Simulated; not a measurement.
# Charge state 0 of Br_P in BP (F-43m)

Aim: the structure, spin and electronic states of Br_P in BP (F-43m) with charge 0. The model is a cell of 54 host atoms with 1 P taken out and 1 Br put in.

Main program and level: unnamed code; plane-wave PAW DFT, r2SCAN; relaxation and single points of a defect supercell.

## 1. Set-up

The cell holds 54 atoms: 27 B, 26 P and 1 Br. Its edges and angles: a = 9.623 Å, b = 9.623 Å, c = 9.623 Å, α = 60.0°, β = 60.0°, γ = 60.0°. It derives from BP (space group F-43m). Nearest the centre at fractional (0.250, 0.583, 0.583): Br10 at 0.00 Å, B35 at 1.96 Å, B29 at 1.96 Å, B17 at 1.96 Å, B33 at 1.96 Å, P28 at 3.21 Å, P14 at 3.21 Å, P6 at 3.21 Å.

Screening for the image-charge correction: ε∞ = 9.31, ε0 = 9.42, computed on the host (DFPT, PBEsol, on the r2SCAN cell), and a cell off the functional's own equilibrium shifts the ionic part.

The cell's shortest repeat is 9.6 Å.

## 2. Geometry, r2SCAN

Each atom starts 0.05 Å or so off its site in a random direction: a symmetric start keeps its symmetry, and would miss off-centre moves and Jahn–Teller distortions. Forces are taken on a 2×2×2 shifted mesh.

q0.relax/input.yaml reads:

```yaml
crystal:
  lattice:
    - [0.0, 6.80455623, 6.80455623]
    - [6.80455623, 0.0, 6.80455623]
    - [6.80455623, 6.80455623, 0.0]
  atoms:
    - { symbol: B, position: [0.0, 0.0, 0.0] }
    - { symbol: P, position: [0.25, 0.25, 0.25] }
    - { symbol: B, position: [0.0, 0.0, 0.33333333] }
    - { symbol: P, position: [0.25, 0.25, 0.58333333] }
    - { symbol: B, position: [0.0, 0.0, 0.66666667] }
    - { symbol: P, position: [0.25, 0.25, 0.91666667] }
    - { symbol: B, position: [0.0, 0.33333333, 0.0] }
    - { symbol: P, position: [0.25, 0.58333333, 0.25] }
    - { symbol: B, position: [0.0, 0.33333333, 0.33333333] }
    - { symbol: Br, position: [0.25, 0.58333333, 0.58333333] }
    - { symbol: B, position: [0.0, 0.33333333, 0.66666667] }
    - { symbol: P, position: [0.25, 0.58333333, 0.91666667] }
    - { symbol: B, position: [0.0, 0.66666667, 0.0] }
    - { symbol: P, position: [0.25, 0.91666667, 0.25] }
    - { symbol: B, position: [0.0, 0.66666667, 0.33333333] }
    - { symbol: P, position: [0.25, 0.91666667, 0.58333333] }
    - { symbol: B, position: [0.0, 0.66666667, 0.66666667] }
    - { symbol: P, position: [0.25, 0.91666667, 0.91666667] }
    - { symbol: B, position: [0.33333333, 0.0, 0.0] }
    - { symbol: P, position: [0.58333333, 0.25, 0.25] }
    - { symbol: B, position: [0.33333333, 0.0, 0.33333333] }
    - { symbol: P, position: [0.58333333, 0.25, 0.58333333] }
    - { symbol: B, position: [0.33333333, 0.0, 0.66666667] }
    - { symbol: P, position: [0.58333333, 0.25, 0.91666667] }
    - { symbol: B, position: [0.33333333, 0.33333333, 0.0] }
    - { symbol: P, position: [0.58333333, 0.58333333, 0.25] }
    - { symbol: B, position: [0.33333333, 0.33333333, 0.33333333] }
    - { symbol: P, position: [0.58333333, 0.58333333, 0.58333333] }
    - { symbol: B, position: [0.33333333, 0.33333333, 0.66666667] }
    - { symbol: P, position: [0.58333333, 0.58333333, 0.91666667] }
    - { symbol: B, position: [0.33333333, 0.66666667, 0.0] }
    - { symbol: P, position: [0.58333333, 0.91666667, 0.25] }
    - { symbol: B, position: [0.33333333, 0.66666667, 0.33333333] }
    - { symbol: P, position: [0.58333333, 0.91666667, 0.58333333] }
    - { symbol: B, position: [0.33333333, 0.66666667, 0.66666667] }
    - { symbol: P, position: [0.58333333, 0.91666667, 0.91666667] }
    - { symbol: B, position: [0.66666667, 0.0, 0.0] }
    - { symbol: P, position: [0.91666667, 0.25, 0.25] }
    - { symbol: B, position: [0.66666667, 0.0, 0.33333333] }
    - { symbol: P, position: [0.91666667, 0.25, 0.58333333] }
    - { symbol: B, position: [0.66666667, 0.0, 0.66666667] }
    - { symbol: P, position: [0.91666667, 0.25, 0.91666667] }
    - { symbol: B, position: [0.66666667, 0.33333333, 0.0] }
    - { symbol: P, position: [0.91666667, 0.58333333, 0.25] }
    - { symbol: B, position: [0.66666667, 0.33333333, 0.33333333] }
    - { symbol: P, position: [0.91666667, 0.58333333, 0.58333333] }
    - { symbol: B, position: [0.66666667, 0.33333333, 0.66666667] }
    - { symbol: P, position: [0.91666667, 0.58333333, 0.91666667] }
    - { symbol: B, position: [0.66666667, 0.66666667, 0.0] }
    - { symbol: P, position: [0.91666667, 0.91666667, 0.25] }
    - { symbol: B, position: [0.66666667, 0.66666667, 0.33333333] }
    - { symbol: P, position: [0.91666667, 0.91666667, 0.58333333] }
    - { symbol: B, position: [0.66666667, 0.66666667, 0.66666667] }
    - { symbol: P, position: [0.91666667, 0.91666667, 0.91666667] }
  host:
    repeats: [3, 3, 3]
    atoms:
      - { symbol: B, position: [0.0, 0.0, 0.0] }
      - { symbol: P, position: [0.75, 0.75, 0.75] }
basis:
  ecutwfc: 500
  xc_grid: 2
hamiltonian:
  xc: r2scan
  pseudopotentials: { kind: paw, paw: { folder: soft_1 } }
kpoints:
  mp_grid: { grid: [2, 2, 2], shift: [0.5, 0.5, 0.5] }
scf:
  occupations: { method: fixed }
  max_iter: 100
output:
  forces: true
  charged_corrections:
    epsilon: 9.31
    static_epsilon: 9.42
    defect_position: [0.25, 0.583333, 0.583333]
relax:
  f_tol: 0.02
  max_steps: 80
  random_displacement: { amplitude: 0.05, seed: 2650 }
checkpoint:
  write: "../q0.relax.run"
  compress: false
  write_wavefunctions: true
  write_every: 100000
```

Run with:

```sh
$ dft run input.yaml --threads 4 --pin off --max-ram 7536MiB --backend cpu --events-out ev --progress --plain --runs-dir out
```

Numbers of over 12 decimals in the logs are rounded to 6 here.

Log:

```text
[... repeated set-up lines and file paths are left out, and long positions are rounded to six places ...]
Engine: dft, aarch64-unknown-linux-gnu
Pseudopotentials: kind: paw
Pseudopotential: B, paw, valence charge 3, recommended cutoff 500 eV (meta_gga), soft_1/B.paw
Pseudopotential: P, paw, valence charge 5, recommended cutoff 500 eV (meta_gga), soft_1/P.paw
Pseudopotential: Br, paw, valence charge 7, recommended cutoff 500 eV (meta_gga), soft_1/Br.paw
Functional definition: r2SCAN
  parameter k0 = 0.174
  parameter k1 = 0.065
  parameter a1 = 4.9479
  exchange = r2scan_x(k0 = k0, k1 = k1, a1 = a1)
  correlation = r2scan_c
Crystal: 54 atoms, lattice volume = 630.129 Å³
Basis set: ecut = 500 eV, 16049 PW (Γ), exchange–correlation on 144×144×144 points (8 copies of the dense FFT grid, shifted against one another)
Bands: 163, of which v1, the nominal top of the filled ones, is band 109 counted from 1 (108 counted from 0)
Symmetry: 1 space group operations
k-points: 4 of 8 (time reversal used)
Non-local potential: B, projectors of the file, l = 0: 2, l = 1: 2, l = 2: 1
Non-local potential: P, projectors of the file, l = 0: 2, l = 1: 2, l = 2: 1
Non-local potential: Br, projectors of the file, l = 0: 2, l = 1: 2, l = 2: 2
PAW form: soft (Blöchl's): semilocal exchange-correlation on the pseudo side does not see the compensation charge
PAW frozen core: B, regenerated for the run's functional (the file was generated under x = pbe(κ = 0.804, μ = 0.219515), c = pbe(β = 0.066725))
PAW frozen core: P, regenerated for the run's functional (the file was generated under x = pbe(κ = 0.804, μ = 0.219515), c = pbe(β = 0.066725))
PAW frozen core: Br, regenerated for the run's functional (the file was generated under x = pbe(κ = 0.804, μ = 0.219515), c = pbe(β = 0.066725))
PAW one-centre angular grid: B, 302 points (default); XC on 223 of its mesh's 2233 points in the sphere
PAW one-centre angular grid: P, 302 points (default); XC on 160 Gauss nodes
PAW one-centre angular grid: Br, 302 points (default); XC on 160 Gauss nodes
Initial density: superposition of atomic densities (chi_scale 0.1, normalization cell, long waves kept (reshape's long-wave potential 0.27 eV rms))
Initial wavefunctions: pseudopotential atomic-orbital guess
Functional: x = r2scan, c = r2scan; τ floored in thin density (d = 2e-4 eV/Å³)
SCF iter   1: F=—  HF=-26793.235115 eV  |F-HF|=—  |Δ(HF+E_count)|=         —  Δρ=8.98e-2  dr2=7.94e1  dr2_τ=5.96e0  ethr=3.10e-3  ⟨swp⟩=5.8  Hψ=2330  notcnv=0  defer=200
preconditioner: auto → Resta (q_TF=auto, 2.286 Å⁻¹)  ε∞=4.5  [insulator: Δε(μ)=0.008 eV  Ē_g=11.752 eV  n_scr=136 (ndim 8)  ℏωp=21.8 eV  f_vac=0.000  ε∞_Penn≈4.5]
SCF iter   2: F=—  HF=-26777.089746 eV  |F-HF|=—  |Δ(HF+E_count)|=    1.61e1  Δρ=4.39e-2  dr2=1.43e1  dr2_τ=3.13e-1  ethr=3.10e-3  ⟨swp⟩=4.8  Hψ=1202  notcnv=0  defer=198
SCF iter   3: F=—  HF=-26775.074045 eV  |F-HF|=—  |Δ(HF+E_count)|=    2.02e0  Δρ=1.04e-2  dr2=7.32e-1  dr2_τ=1.74e-2  ethr=3.10e-3  ⟨swp⟩=4.8  Hψ=979  notcnv=0  defer=203
SCF iter   4: F=—  HF=-26775.107049 eV  |F-HF|=—  |Δ(HF+E_count)|=   3.30e-2  Δρ=2.33e-3  dr2=9.00e-2  dr2_τ=4.47e-3  ethr=3.36e-4  ⟨swp⟩=4.5  Hψ=1139  notcnv=0  defer=208
SCF iter   5: F=—  HF=-26775.096943 eV  |F-HF|=—  |Δ(HF+E_count)|=   1.01e-2  Δρ=8.31e-4  dr2=4.10e-3  dr2_τ=3.01e-4  ethr=4.13e-5  ⟨swp⟩=4.0  Hψ=802  notcnv=0  defer=208
SCF iter   6: F=—  HF=-26775.098326 eV  |F-HF|=—  |Δ(HF+E_count)|=   1.38e-3  Δρ=1.92e-4  dr2=2.36e-4  dr2_τ=1.46e-5  ethr=1.88e-6  ⟨swp⟩=3.2  Hψ=1073  notcnv=0  defer=208
SCF iter   7: F=—  HF=-26775.098414 eV  |F-HF|=—  |Δ(HF+E_count)|=   8.84e-5  Δρ=4.27e-5  dr2=2.53e-5  dr2_τ=7.92e-7  ethr=1.08e-7  ⟨swp⟩=3.5  Hψ=1011  notcnv=0  defer=208
SCF iter   8: F=-26775.098412 eV  HF=-26775.098413 eV  |F-HF|=5.94e-7  |Δ(HF+E_count)|=   1.14e-6  Δρ=9.26e-6  dr2=9.57e-7  dr2_τ=3.17e-8  ethr=4.59e-9  ⟨swp⟩=5.0  Hψ=2116  notcnv=0
SCF 1 converged in 8 iterations: F = -26775.098412 eV  dr2 = 9.57e-7
  greatest PAW one-centre occupation: 0.925 electrons in one spin orbital (limit 2), on the Br atom at site 9 (counted from 0), in its partial waves of l = 0
relax step   1: F+E_penalty+E_count = -26775.09841217 eV  Δ(F+E_penalty+E_count) = +0.000e0 eV  max|allowed force component| = 3.382e0 eV/Å  Δτ_max = 0.0000 Å  (8 SCF iters, dr2 threshold 1.00e-5 eV, accepted)
[... the SCF cycles and remarks between the steps are left out from here to the last step ...]
relax step   2: F+E_penalty+E_count = -26777.44558906 eV  Δ(F+E_penalty+E_count) = -2.347e0 eV  max|allowed force component| = 1.639e0 eV/Å  Δτ_max = 0.1534 Å  (5 SCF iters, dr2 threshold 1.00e-4 eV, accepted)
relax step   3: F+E_penalty+E_count = -26778.32559111 eV  Δ(F+E_penalty+E_count) = -8.800e-1 eV  max|allowed force component| = 5.490e-1 eV/Å  Δτ_max = 0.2000 Å  (5 SCF iters, dr2 threshold 1.00e-4 eV, accepted)
relax step   4: F+E_penalty+E_count = -26778.41585376 eV  Δ(F+E_penalty+E_count) = -9.026e-2 eV  max|allowed force component| = 2.026e-1 eV/Å  Δτ_max = 0.1024 Å  (5 SCF iters, dr2 threshold 3.38e-5 eV, accepted)
relax step   5: F+E_penalty+E_count = -26778.41586124 eV  Δ(F+E_penalty+E_count) = -7.474e-6 eV  max|allowed force component| = 1.691e-1 eV/Å  Δτ_max = 0.0757 Å  (5 SCF iters, dr2 threshold 4.61e-6 eV, accepted)
relax step   6: F+E_penalty+E_count = -26778.42346597 eV  Δ(F+E_penalty+E_count) = -7.605e-3 eV  max|allowed force component| = 3.862e-2 eV/Å  Δτ_max = 0.0527 Å  (5 SCF iters, dr2 threshold 3.89e-6 eV, accepted)
SCF iter   1: F=—  HF=-26778.423960 eV  |F-HF|=—  |Δ(HF+E_count)|=         —  Δρ=1.79e-4  dr2=2.35e-4  dr2_τ=8.18e-5  ethr=1.23e-6  ⟨swp⟩=5.0  Hψ=1305  notcnv=0  defer=208
SCF iter   2: F=—  HF=-26778.423970 eV  |F-HF|=—  |Δ(HF+E_count)|=   9.76e-6  Δρ=9.26e-5  dr2=4.58e-5  dr2_τ=4.60e-7  ethr=1.08e-7  ⟨swp⟩=2.8  Hψ=1064  notcnv=0  defer=208
SCF iter   3: F=—  HF=-26778.423750 eV  |F-HF|=—  |Δ(HF+E_count)|=   2.20e-4  Δρ=1.72e-5  dr2=1.96e-6  dr2_τ=1.26e-7  ethr=2.10e-8  ⟨swp⟩=2.0  Hψ=788  notcnv=0  defer=203
SCF iter   4: F=—  HF=-26778.423750 eV  |F-HF|=—  |Δ(HF+E_count)|=   8.50e-8  Δρ=4.51e-6  dr2=1.17e-7  dr2_τ=5.65e-9  ethr=9.00e-10  ⟨swp⟩=3.0  Hψ=797  notcnv=0  defer=203
SCF iter   5: F=-26778.423750 eV  HF=-26778.423750 eV  |F-HF|=9.82e-11  |Δ(HF+E_count)|=   4.36e-8  Δρ=1.23e-6  dr2=9.74e-9  dr2_τ=3.55e-10  ethr=4.59e-11  ⟨swp⟩=5.0  Hψ=1979  notcnv=0
SCF 7 converged in 5 iterations: F = -26778.423750 eV  dr2 = 9.74e-9
relax step   7: F+E_penalty+E_count = -26778.42375022 eV  Δ(F+E_penalty+E_count) = -2.843e-4 eV  max|allowed force component| = 1.935e-2 eV/Å  Δτ_max = 0.0038 Å  (5 SCF iters, accepted)
NSCF: frozen V_eff on 4 k-points
the band table was solved once a step of the walk had ended and its energy, with any forces and stress, was formed, with the checks that follow a solve (4066 applications of the Hamiltonian). They found nothing against the state; [...]
iter 1 solved again at ethr=4.46e-12 eV; its pass at ethr=3.10e-3 eV (dr2=9.73e-9 eV) is discarded
SCF iter   1: F=—  HF=-26778.423750 eV  |F-HF|=—  |Δ(HF+E_count)|=         —  Δρ=1.23e-6  dr2=9.76e-9  dr2_τ=3.56e-10  ethr=4.46e-12  ⟨swp⟩=1.0  Hψ=1820  notcnv=0
SCF iter   2: F=-26778.423750 eV  HF=-26778.423750 eV  |F-HF|=1.26e-9  |Δ(HF+E_count)|=   1.51e-9  Δρ=7.29e-7  dr2=2.62e-9  dr2_τ=5.72e-11  ethr=4.46e-12  ⟨swp⟩=3.0  Hψ=1282  notcnv=0
SCF 8 converged in 2 iterations: F = -26778.423750 eV  dr2 = 2.62e-9
NSCF: frozen V_eff on 4 k-points
the band table was solved once a step of the walk had ended and its energy, with any forces and stress, was formed, with the checks that follow a solve (2452 applications of the Hamiltonian). They found nothing against the state; [...]
SCF converged after 2 iterations
Free energy (F): -26778.423750 eV
Harris-Foulkes:  -26778.423750 eV  (|F-HF|=1.26e-9)
Internal energy: -26778.423750 eV  (E = F + TS)
E sigma→0 (E₀):  -26778.423750 eV
Fermi energy:    10.694335 eV
--- Per-component energies (eV) ---
  E_band       = 520.492796
  E_kinetic    = 3328.995032
  E_local      = -1701.715085  (includes V_loc(G=0)·N_el)
  E_nonlocal   = 1074.240082
  E_hartree    = 478.127490
  E_xc         = -2858.119690
  E_vxc        = -2999.756397  (∫ρ·V_xc dr)
  E_paw        = -19203.354056  (= ΣΔE_a)
  E_vpaw       = -273.930022  (= ΣTr[D̂ρ^β])
  E_aug_tail   = 0.000006  (compensation charges beyond the density's cutoff)
  E_vtau       = 136.404177  (kinetic-family band-sum trace: ∫τ·v_τ [+ j·A + Jᵃ·Aᵃ] dr)
  E_ewald      = -7893.579498
  E_core_change = -3.018032  (= ΣΔE_core)
  E_smearing   = -0.000000  (= −TS)
  E_closure    = 0.000000  (closes the sum)
  Σ components = -26778.423750   (vs F -26778.423750, Δ=0.00e0)
--- Forces (eV/Å), atoms counted from 1 ---
  atom   1  B      0.00054116     0.00148295     0.00016634
  atom   2  P      0.00017607    -0.00309681     0.00069402
  [... 5 atoms left out ...]
  atom   8  P     -0.00948058    -0.00897881    -0.00138362
  [... 1 atom left out ...]
  atom  10  Br     0.00408646     0.00145556     0.01932082
  [... 3 atoms left out ...]
  atom  14  P     -0.00018863    -0.00397149    -0.00161551
  [... 1 atom left out ...]
  atom  16  P      0.00129407     0.00001505     0.00094123
  atom  17  B      0.01503567    -0.00143749    -0.00321597
  [... 4 atoms left out ...]
  atom  22  P      0.00042709    -0.00727929    -0.00248431
  [... 3 atoms left out ...]
  atom  26  P     -0.00420650     0.00039012    -0.00144598
  [... 2 atoms left out ...]
  atom  29  B     -0.00265881     0.01616625    -0.00678861
  [... 3 atoms left out ...]
  atom  33  B      0.00729405     0.00655856     0.00232401
  [... 1 atom left out ...]
  atom  35  B     -0.00489311    -0.00626071    -0.00654798
  [... 19 atoms left out ...]
  max |Σ_I F_I| component: 2.28e-3 eV/Å
--- Band table (eV) ---
  k-point 0: bands = ["-9.4046", "-6.7140", "-5.7796", "-5.2226", [... 155 left out ...] "15.5370", "15.8277", "15.8288", "16.6404"]
  k-point 1: bands = ["-9.4015", "-6.4365", "-6.1025", "-5.7407", [... 155 left out ...] "15.6652", "15.7223", "15.8071", "15.8795"]
  [... further k-points left out ...]
--- Relaxed structure (7 steps of the walk, 7 accepted, 0 SCFs on fresh bases) ---
  F+E_penalty+E_count = -26778.42375022 eV   max|allowed force component| = 1.935e-2 eV/Å
  atoms:
    - { symbol: B, position: [-0.000279, 0.000106, -9.16279516782465e-5] }
    - { symbol: P, position: [0.250108, 0.249902, 0.249743] }
    [... 5 atoms left out ...]
    - { symbol: P, position: [0.250048, 0.583179, 0.247100] }
    [... 1 atom left out ...]
    - { symbol: Br, position: [0.250011, 0.583074, 0.583401] }
    [... 3 atoms left out ...]
    - { symbol: P, position: [0.249616, 0.919663, 0.247463] }
    [... 1 atom left out ...]
    - { symbol: P, position: [0.249204, 0.918997, 0.582141] }
    - { symbol: B, position: [-0.037285, 0.680246, 0.680073] }
    [... 4 atoms left out ...]
    - { symbol: P, position: [0.586566, 0.247646, 0.582552] }
    [... 3 atoms left out ...]
    - { symbol: P, position: [0.586538, 0.582743, 0.247461] }
    [... 2 atoms left out ...]
    - { symbol: B, position: [0.347089, 0.295968, 0.680028] }
    [... 3 atoms left out ...]
    - { symbol: B, position: [0.347300, 0.680418, 0.295129] }
    [... 1 atom left out ...]
    - { symbol: B, position: [0.342557, 0.675662, 0.675544] }
    [... 19 atoms left out ...]
```

The job ended after 3 min (4 threads of Arm Neoverse V1, shared host; peak memory 3 GiB).

The steps of the relaxation:

```tsv
step	energy less that of the first step (eV)	largest force component (eV/Å)
1	0.0000	3.3817
2	-2.3472	1.6386
3	-3.2272	0.5490
4	-3.3174	0.2026
5	-3.3174	0.1691
6	-3.3251	0.0386
7	-3.3253	0.0194
```

The atoms that moved most (Å, from the sites as typed, ahead of the random displacement, the mean shift of all atoms taken out):

```tsv
atom	dx	dy	dz	length
B33	-0.163	-0.163	0.189	0.298
B17	0.187	-0.161	-0.161	0.294
B29	-0.160	0.186	-0.160	0.293
B35	0.125	0.125	0.124	0.216
P48	0.019	0.006	-0.018	0.027
P6	0.006	0.019	-0.018	0.027
P52	0.018	-0.018	0.006	0.027
P22	-0.018	0.018	0.006	0.027
```

The largest force component ends at 0.0194 eV/Å, within the tolerance of 0.02 eV/Å. The energy fell by 3.33 eV, counted from the randomly displaced start.

Neighbours of Br10 at the end:

```tsv
atom	distance (Å)
B35	2.179
B29	2.256
B17	2.257
B33	2.265
P12	3.221
P28	3.222
P16	3.223
P6	3.231
P48	3.232
P4	3.233
P22	3.233
P46	3.233
P52	3.234
P8	3.236
P26	3.236
P14	3.236
```

(Part 1 of 2 ends here.)

[Logs are printed without paths, hosts, clocks, repeated set-up lines and the standing remarks that a program may print on its own settings, such as how far it seeks lower states.]

[Hosts, paths, dates, database ids (printed as entryN), source tags and the programs' standing remarks are cut or masked in the printed files.]

[A defect's name tells the site on which it was built; relaxed atoms can leave that site.]

[For some hosts the program warned that the k-mesh of the response run may be too coarse for force constants and the static dielectric constant; such warnings are not shown here.]
